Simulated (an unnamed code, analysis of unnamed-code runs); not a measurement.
# Formation energy and levels of the antisite Al_N in AlN (F-43m)

Aim: at which Fermi levels does Al_N in AlN (F-43m) change its charge? The model is a cell of 54 host atoms with 1 N taken out and 1 Al put in.

Main program and level: unnamed code; place-levels on PBE runs: charge-transition levels and formation energies with image-charge correction and potential alignment at the atomic sites; PAW set soft_1.

### Step 1. The starting structure

The cell holds 54 atoms: 28 Al and 26 N. Cell: a = 9.339 Å, b = 9.339 Å, c = 9.339 Å, α = 60.0°, β = 60.0°, γ = 60.0°. It derives from AlN (space group F-43m). Nearest the centre at fractional (0.417, 0.417, 0.417): Al28 at 0.00 Å, Al29 at 1.91 Å, Al45 at 1.91 Å, Al33 at 1.91 Å, Al27 at 1.91 Å, N46 at 3.11 Å, N34 at 3.11 Å, N30 at 3.11 Å.

Coordinates:

```xyz
54
Lattice="0.0000 6.6037 6.6037 6.6037 0.0000 6.6037 6.6037 6.6037 0.0000" Properties=species:S:1:pos:R:3 pbc="T T T"
Al    0.0000    0.0000    0.0000
N     1.1006    1.1006    1.1006
Al    2.2012    2.2012    0.0000
N     3.3019    3.3019    1.1006
Al    4.4025    4.4025    0.0000
N     5.5031    5.5031    1.1006
Al    2.2012    0.0000    2.2012
N     3.3019    1.1006    3.3019
Al    4.4025    2.2012    2.2012
N     5.5031    3.3019    3.3019
Al    6.6037    4.4025    2.2012
N     7.7044    5.5031    3.3019
Al    4.4025    0.0000    4.4025
N     5.5031    1.1006    5.5031
Al    6.6037    2.2012    4.4025
N     7.7044    3.3019    5.5031
Al    8.8050    4.4025    4.4025
N     9.9056    5.5031    5.5031
Al    0.0000    2.2012    2.2012
N     1.1006    3.3019    3.3019
Al    2.2012    4.4025    2.2012
N     3.3019    5.5031    3.3019
Al    4.4025    6.6037    2.2012
N     5.5031    7.7044    3.3019
Al    2.2012    2.2012    4.4025
N     3.3019    3.3019    5.5031
Al    4.4025    4.4025    4.4025
Al    5.5031    5.5031    5.5031
Al    6.6037    6.6037    4.4025
N     7.7044    7.7044    5.5031
Al    4.4025    2.2012    6.6037
N     5.5031    3.3019    7.7044
Al    6.6037    4.4025    6.6037
N     7.7044    5.5031    7.7044
Al    8.8050    6.6037    6.6037
N     9.9056    7.7044    7.7044
Al    0.0000    4.4025    4.4025
N     1.1006    5.5031    5.5031
Al    2.2012    6.6037    4.4025
N     3.3019    7.7044    5.5031
Al    4.4025    8.8050    4.4025
N     5.5031    9.9056    5.5031
Al    2.2012    4.4025    6.6037
N     3.3019    5.5031    7.7044
Al    4.4025    6.6037    6.6037
N     5.5031    7.7044    7.7044
Al    6.6037    8.8050    6.6037
N     7.7044    9.9056    7.7044
Al    4.4025    4.4025    8.8050
N     5.5031    5.5031    9.9056
Al    6.6037    6.6037    8.8050
N     7.7044    7.7044    9.9056
Al    8.8050    8.8050    8.8050
N     9.9056    9.9056    9.9056
```

The host's dielectric constants go in as inputs: 4.64 for the electrons alone, 8.51 with the ions, computed on the host (DFPT, PBEsol, on the r2SCAN cell), and a cell off the functional's own equilibrium shifts the ionic part.

The cell's shortest repeat is 9.3 Å.

### Step 2. Charge states

A transition level is the Fermi level at which two charge states cost the same, so each charge needs its own total energy, at its own relaxed structure.

Random displacements of about 0.05 Å break the site symmetry at the start, so that the relaxation can reach a distorted minimum if there is one. Forces are taken at the zone centre alone. The cell holds 2 electrons more than the neutral one, with a uniform background that keeps it neutral on the whole.

The sampling was tested on the host first: at the k-points planned (1x1x1 Gamma-centred) its energy lies 0.099 eV an atom from the dense-mesh value, so the final energies take a denser sampling.

One state's input; the others differ in charge, spin, start and seed, and in occupations where the table says so.

The input, qm2.relax_smeared/input.yaml:

```yaml
crystal:
  lattice:
    - [0.0, 2.20124979, 2.20124979]
    - [2.20124979, 0.0, 2.20124979]
    - [2.20124979, 2.20124979, 0.0]
  atoms:
    - { symbol: Al, position: [0.0, 0.0, 0.0] }
    - { symbol: "N", position: [0.25, 0.25, 0.25] }
  supercell: [3, 3, 3]
  defects: [{ substitution: { at: 27, symbol: Al } }]
total_charge: -2
basis:
  ecutwfc: 420
  xc_grid: 2
hamiltonian:
  xc: pbe
  pseudopotentials: { kind: paw, paw: { folder: soft_1 } }
kpoints:
  mp_grid: { grid: [1, 1, 1] }
scf:
  occupations: { method: fermi_dirac, width: 0.01 }
  max_iter: 80
output:
  forces: true
  charged_corrections: { epsilon: 4.64, static_epsilon: 8.51 }
relax:
  f_tol: 0.01
  max_steps: 80
  random_displacement: { amplitude: 0.05, seed: 9921 }
checkpoint:
  write: "../qm2.relax_smeared.run"
  compress: false
  write_wavefunctions: true
  write_every: 100000
```

The run is started by

```console
dft run input.yaml --threads 4 --pin off --max-ram 7536MiB --backend cpu --events-out ev --progress --plain --runs-dir out
```

Defect states can disperse in a cell of this size, so the energy is taken again at a 2×2×2 shifted mesh, on the relaxed structure.

The run of this state that the levels use, under PBE:

The input, qm2.point/input.yaml:

```yaml
crystal:
  checkpoint: "../qm2.relax_smeared.run"
  host: checkpoint
total_charge: -2
basis:
  ecutwfc: 420
  xc_grid: 2
hamiltonian:
  xc: pbe
  pseudopotentials: { kind: paw, paw: { folder: soft_1 } }
kpoints:
  mp_grid: { grid: [2, 2, 2], shift: [0.5, 0.5, 0.5] }
scf:
  occupations: { method: fermi_dirac, width: 0.01 }
  max_iter: 80
output:
  forces: true
  eigenvalues: true
  charged_corrections:
    epsilon: 4.64
    static_epsilon: 8.51
    defect_position: [0.416667, 0.416667, 0.416667]
  eigenstates: { localisation: true }
  populations: true
  band_densities: [{ bands: [v1, v1] }, { bands: [c1, c1] }]
  write_density: true
  write_potential: true
  volumetric_format: npy
  elf: true
checkpoint:
  read: "../qm2.relax_smeared.run"
  write: "../qm2.point.run"
  compress: false
  write_wavefunctions: false
  write_every: 100000
```

Relaxations under PBE at the zone centre alone; times on 4 threads of Arm Neoverse N1, shared host:

```tsv
charge	moment (μB)	occupations	outcome	steps	largest displacement against the far atoms (Å)	time
−2	0	fermi-dirac	converged	6	0.27	25 s
−1	1	fermi-dirac	converged	8	0.31	88 s
−2	2	fermi-dirac	converged	22	0.52	4.6 min
```

Single points under PBE at a 2×2×2 shifted mesh; times on 4 threads of Arm Neoverse N1, shared host:

```tsv
charge	moment (μB)	occupations	outcome	time
−2	0	fermi-dirac	converged	51 s
−1	1	fermi-dirac	converged	2.1 min
−2	2	fermi-dirac	converged	2.4 min
```

Distances (Å) from Al28 to the nearest atoms after relaxation with PBE:

```tsv
charge	moment (μB)	1.	2.	3.	4.	5.	6.
−2	0	Al 2.18	Al 2.18	Al 2.18	Al 2.18	N 3.22	N 3.22
−2	2	Al 2.24	Al 2.24	Al 2.24	Al 2.24	N 3.07	N 3.07
−1	1	Al 2.21	Al 2.21	Al 2.21	Al 2.21	N 3.19	N 3.19
```

### Step 3. place-levels, PBE

A charged cell interacts with its images and the background, and its potential has another zero than the host's. place-levels removes the first by a point-charge model, screened by the static dielectric constant since the ions have relaxed around the charge, and the second by comparing potentials at atoms far from the defect.

The host is a run of the defect-free crystal in the same cutoffs, grids and k-points, so that basis and sampling errors cancel in part in the differences. Its band edges come from a run of the primitive cell that searches the zone for them. Chemical potentials are energies per atom of N (N2 molecule) and Al (fcc), run with the same functional and cutoff.

The input, levels.point.yaml:

```yaml
host:
  run: host.point.run
  levels_from: { run: edges.point.run }
states: [qm2.point.run, qm1_M1.point.run, qm2_M2.point.run]
geometry_from:
  qm2.point.run: qm2.relax_smeared.run
  qm1_M1.point.run: qm1_M1.relax_smeared.run
  qm2_M2.point.run: qm2_M2.relax_smeared.run
chemical_potentials:
  "N":
    energy: -384.01636
    dataset: "<sha256 of the dataset>"
  Al:
    energy: -537.508808
    dataset: <sha256 of the dataset>
epsilon: 4.64
static_epsilon: 8.51
vertical:
  - { from: qm2.point.run, to: qm2.point_neutral.run }
  - { from: qm1_M1.point.run, to: qm1_M1.point_neutral.run }
  - { from: qm2_M2.point.run, to: qm2_M2.point_neutral.run }
```

The run is started by

```console
dft place-levels levels.point.yaml -- --threads 4 --pin off --max-ram 7536MiB
```

Numbers of over 12 decimals in the logs are rounded to 6 here.

The program printed:

```text
[... repeated set-up lines and file paths are left out, and long positions are rounded to six places ...]
(-1/-2) 3.401 eV above the valence edge (+4.005 eV without the band-filling correction), in the conduction band
formation energy of charge -1: +15.073 eV with the Fermi level at the valence edge
formation energy of charge -2: +18.474 eV with the Fermi level at the valence edge
vertical -2 to 0: no energy, since no alignment is typed
  the change from vertical[0].from (qm2.point.run) to vertical[0].to (qm2.point_neutral.run): by its potential at epsilon 4.64 it stands at 0.410 0.409 0.409, with an rms radius of about 2.3 Å (1.3 1.3 1.3 Å across the planes of the cell's vectors); [...]
vertical -1 to 0: no energy, since no alignment is typed
  the change from vertical[1].from (qm1_M1.point.run) to vertical[1].to (qm1_M1.point_neutral.run): by its potential at epsilon 4.64 it stands at 0.414 0.408 0.414, with an rms radius of about 2.3 Å (1.4 1.2 1.4 Å across the planes of the cell's vectors); [...]
vertical -2 to 0: no energy, since no alignment is typed
  the change from vertical[2].from (qm2_M2.point.run) to vertical[2].to (qm2_M2.point_neutral.run): by its potential at epsilon 4.64 it stands at 0.356 0.356 0.418, with an rms radius of about 3.2 Å (1.6 1.6 2.2 Å across the planes of the cell's vectors); [...]
  edges by pbe of host.levels_from (edges.point.run), its mesh sampled to repeats of 34.24 Å (the valence edge +0.036 eV and the conduction edge -0.398 eV from those of the host's own run), gap 3.311 eV; the host is sampled to repeats of 18.68 Å
  the defect's cells are sampled to repeats of 18.68 Å, like sampling
  charge -1: -25085.5530 eV with its correction of +0.133 eV, at epsilon 8.51, aligned at sites: +0.1606 eV, mean over 19 atomic sites at or beyond 4.67 Å from the defect at [0.4167, 0.4167, 0.4167], with +0.000000 for the charge's moments and without [...]
  states[1] (qm1_M1.point.run): levels filled in part (TS 0.001 eV): its energy is of no whole electron's
  charge -2: -25074.8290 eV with its correction of +0.768 eV, at epsilon 8.51, aligned at sites: +0.2033 eV, mean over 19 atomic sites at or beyond 4.67 Å from the defect at [0.4167, 0.4167, 0.4167], with +0.000000 for the charge's moments and without [...]
  charge -2: states[2] (qm2_M2.point.run) stands 0.285 eV higher, with a moment of 2.00 μB against 0.00
  of states[1] (qm1_M1.point.run): it parts from the run at its places by a charge that spreads by about 1.4 Å along one vector (1.3 Å or more is wide), by its potential at epsilon 4.64, taken for that of held ions (one typed too small widens it), where the [...]
  of states[0] (qm2.point.run): it parts from the run that its charge is read beside by 2 carriers, of which the mean alone is read, by its potential at epsilon 4.64, taken for that of held ions (one typed too small widens it): that is narrow, but one of them [...]
  of states[2] (qm2_M2.point.run): it parts from the run at its places by a charge that spreads by about 2.2 Å along one vector (1.3 Å or more is wide), by its potential at epsilon 4.64, taken for that of held ions (one typed too small widens it), where the [...]
  of vertical[0].from (qm2.point.run): it parts from the run that its charge is read beside by 2 carriers, of which the mean alone is read, by its potential at epsilon 4.64, taken for that of held ions (one typed too small widens it): that is narrow, but one [...]
  vertical[0].to (qm2.point_neutral.run): levels filled in part (TS 0.019 eV): its energy is of no whole electron's
  vertical[1].from (qm1_M1.point.run): levels filled in part (TS 0.001 eV): its energy is of no whole electron's
  of vertical[1].from (qm1_M1.point.run): it parts from the run at its places by a charge that spreads by about 1.4 Å along one vector (1.3 Å or more is wide), by its potential at epsilon 4.64, taken for that of held ions (one typed too small widens it), [...]
  vertical[1].to (qm1_M1.point_neutral.run): levels filled in part (TS 0.004 eV): its energy is of no whole electron's
  of vertical[2].from (qm2_M2.point.run): it parts from the run at its places by a charge that spreads by about 2.2 Å along one vector (1.3 Å or more is wide), by its potential at epsilon 4.64, taken for that of held ions (one typed too small widens it), [...]
  vertical[2].to (qm2_M2.point_neutral.run): levels filled in part (TS 0.002 eV): its energy is of no whole electron's
```

Elapsed: 0.7 s, on 4 threads of Arm Neoverse N1, shared host.

Levels between the charges placed, in eV above the valence top:

```tsv
	gap (eV)	(−1/−2)
PBE	3.31	3.40
```

Corrections by state:

```tsv
charge	moment (μB)	image terms and alignment (eV)	band filling (eV)	ε used	over the lowest of its charge, as the program ranks them, band filling apart (eV)
−1	1.0	0.133	-	8.51	0.000
−2	0.0	0.768	-0.604	8.51	0.000
−2	2.0	0.696	-	8.51	0.285
```

The charged structures listed were also run neutral, and place-levels reads from each pair, by the potential or the spins, how wide the charge is by which they differ; that can be the carrier of either run.

```tsv
charge	rms radius (Å)	spread where it is widest against the cell (Å)	wide from (Å)	reading
−1	2.3	1.41	1.32	wide
−2	2.3	1.31	1.32	narrow
```

The neutral runs of these pairs need not share the spin of the lowest neutral state, and very wide values only mean spread over the cell.

From the program's caveats on the states, each cut to its opening words:

- charge −1 (1 μB): it parts from the run at its places by a charge that spreads by about 1.4 Å along one vector (1.3 Å or more is wide), by its potential at epsilon 4.64, taken [...]
- charge −1 (1 μB): its alignment with the host at atomic sites is doubtful: the mean over the far sites moves by +0.2517 eV from their farther parts to their nearer, more than [...]
- charge −1 (1 μB): the host's ions (past the first shell or, of a walk that freed a part, those that it held) aren't shown at rest: they stand up to 0.119 Å off their sites, 3.53 [...]
- charge −2: it parts from the run that its charge is read beside by 2 carriers, of which the mean alone is read, by its potential at epsilon 4.64, taken for that of held [...]
- charge −2: a band-filling correction moves a carrier to the host's band edge, which changes its energy by -0.604 eV
- charge −2: its alignment with the host at atomic sites is doubtful: the mean over the far sites moves by +0.3437 eV from their farther parts to their nearer, more than [...]
- charge −2: the host's ions (past the first shell or, of a walk that freed a part, those that it held) aren't shown at rest: they stand up to 0.105 Å off their sites, 2.06 [...]
- charge −2 (2 μB): it parts from the run at its places by a charge that spreads by about 2.2 Å along one vector (1.3 Å or more is wide), by its potential at epsilon 4.64, taken [...]
- charge −2 (2 μB): its alignment with the host at atomic sites is doubtful: the mean over the far sites moves by +0.2506 eV from their farther parts to their nearer, more than [...]
- charge −2 (2 μB): the host's ions (past the first shell or, of a walk that freed a part, those that it held) aren't shown at rest: they stand up to 0.170 Å off their sites, 1.85 [...]

The host's formation energy from the elements is -1.346 eV per atom; it sets how far the chemical potentials can move.

Formation energies (eV), Al-rich (Δμ(Al) = 0.00 eV, Δμ(N) = -2.69 eV):

```tsv
charge	Fermi level at the valence top	at the conduction bottom
−1	12.38	9.07
−2	15.78	9.16
```

Formation energies (eV), N-rich (Δμ(N) = 0.00 eV, Δμ(Al) = -2.69 eV):

```tsv
charge	Fermi level at the valence top	at the conduction bottom
−1	17.76	14.45
−2	21.17	14.54
```

### Step 4. What came out

| Property | Result |
| --- | --- |
| gap of the host | 3.31 eV (PBE) |
| level (minus 1/minus 2) | 3.40 eV above the valence top, past the conduction bottom (4.01 eV above the valence top without the band-filling term) |
| lowest of the charges placed, just above the valence top (0.02 eV) | −1 |
| lowest of the charges placed, just below the conduction bottom (0.02 eV) | −1 |
| lowest formation energy at mid-gap of the charges run, Al-rich | 10.73 eV |
| lowest formation energy at mid-gap of the charges run, N-rich | 16.11 eV |

In words: Of the charges placed (−2 and −1), −1 is the lowest from 0.02 eV above the valence top to 0.02 eV below the conduction bottom, a gap of 3.31 eV. Charges above −1 were not placed, so these runs say nothing of levels that involve them. States placed: −1 at 1 μB; −2 at 0 μB and 2 μB. Other spin states or structures, where not listed, weren't placed. The program finds carriers beyond a band edge of the host and adds a band-filling term at charge −2 (-0.60 eV); steps to such a charge show no bound level, and a defect level inside a band would be read the same way. The program doubts the alignment of potentials for at least one state, a sign that the cell is small. What this leaves open: PBE makes the gap too small and tends to spread out bound carriers; where a gas molecule sets a chemical potential or the host's formation energy, its binding is uncorrected; force components of up to 0.28 eV/Å remain in a run at the final settings.

[Logs are printed without paths, hosts, clocks, repeated set-up lines and the standing remarks that a program may print on its own settings, such as how far it seeks lower states.]

[Hosts, paths, dates, database ids (printed as entryN), source tags and the programs' standing remarks are cut or masked in the printed files.]

[Where a table of states has a column of steps, it counts the stored structures, which are thinned; the runs took as many ionic steps or more.]

[A defect's name tells the site on which it was built; relaxed atoms can leave that site.]

[For some hosts the program warned that the k-mesh of the response run may be too coarse for force constants and the static dielectric constant; such warnings are not shown here.]
